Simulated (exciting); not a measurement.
Consider MgF2 (Sellaite), space group P4_2/mnm.

```
Mg F
1.0
     4.62500    0.00000    0.00000
     0.00000    4.62500    0.00000
     0.00000    0.00000    3.05200
Mg F
2 4
Direct
  0.50000 0.50000 0.50000
  0.00000 0.00000 0.00000
  0.80300 0.19700 0.50000
  0.69700 0.69700 0.00000
  0.19700 0.80300 0.50000
  0.30300 0.30300 0.00000
```

Absorber: atom 3, with nearest neighbours 3 Mg at 1.98 Å (site symmetry m2m). Method: exciting, all-electron LAPW+lo, PBEsol, exchange and screened direct term (singlet BSE), 3×3×5 shifted k points, 24 conduction bands, |G+q| up to 3 bohr⁻¹, full RPA screening with nempty = 49, Lorentzian half width 0.45 eV.

Question: What does the F K spectrum look like, and is there a bound core exciton?

Bound core exciton? Yes on this mesh: the first bright state (over 5 % of the brightest) lies at -0.78 eV from the Kohn–Sham onset and at -1.19 eV from the lowest bare transition of its own mesh; weaker or dark states reach down to -2.01 eV. Maxima (height): 0.3 eV (1.00), 1.3 eV (0.92), 4.7 eV (0.58), 8.4 eV (0.19) and 16.4 eV (0.25).

Energy from the Kohn–Sham onset, core level to the lowest empty state found on the meshes used; Im ε in relative units:

```
E (eV)  Im ε
  -4.5  0.02
  -4.0  0.03
  -3.5  0.04
  -3.0  0.05
  -2.5  0.07
  -2.0  0.10
  -1.5  0.17
  -1.0  0.36
  -0.5  0.70
   0.0  0.96
   0.5  0.96
   1.0  0.85
   1.5  0.89
   2.0  0.79
   2.5  0.78
   3.0  0.69
   3.5  0.63
   4.0  0.57
   4.5  0.56
   5.0  0.55
   5.5  0.46
   6.0  0.36
   6.5  0.28
   7.0  0.22
   7.5  0.19
   8.0  0.18
   8.5  0.19
   9.0  0.15
   9.5  0.13
  10.0  0.12
  10.5  0.11
  11.0  0.14
  11.5  0.14
  12.0  0.12
  12.5  0.11
  13.0  0.10
  13.5  0.10
  14.0  0.12
  14.5  0.15
  15.0  0.17
  15.5  0.20
  16.0  0.23
  16.5  0.24
  17.0  0.19
  17.5  0.17
  18.0  0.16
  18.5  0.16
```

Binding energies aren't converged on 45 k points, and fine structure above the first lines is partly noise of the mesh. The kernel cutoff is low for a compact core orbital, so the effect of exchange is a lower bound. The zero comes from the unshifted 3×3×5 ground-state mesh; it is exact only where the band minimum lies on that mesh. The Kohn–Sham onset, 656 eV, is no photon energy: the scale needs a rigid shift. No quasiparticle correction widens the gap or stretches the bands. Vibrations and energy-dependent lifetimes are left out. The structure is a published determination, not relaxed.

Wall times in the study that this comes from, which may hold more runs than are used here (exciting, PBEsol, LAPW, MgF2, 6 atoms, k-mesh 3×3×5), all on 4 MPI ranks of Arm Neoverse V2, shared host:

| run | empty bands | runs | wall time |
| --- | --- | --- | --- |
| SCF | – | 2 | 50 to 56 s each |
| core-level BSE | 24 | 1 | 8.7 min |

Each time is that of one step. Some steps read the files of earlier runs, which need not all be listed here.

[Banner, clock and machine lines of the logs are left out without a mark of their own.]

[Logs are printed without paths, hosts, clocks, repeated set-up lines and the standing remarks that a program may print on its own settings, such as how far it seeks lower states.]

[Hosts, paths, dates, database ids (printed as entryN), source tags and the programs' standing remarks are cut or masked in the printed files.]
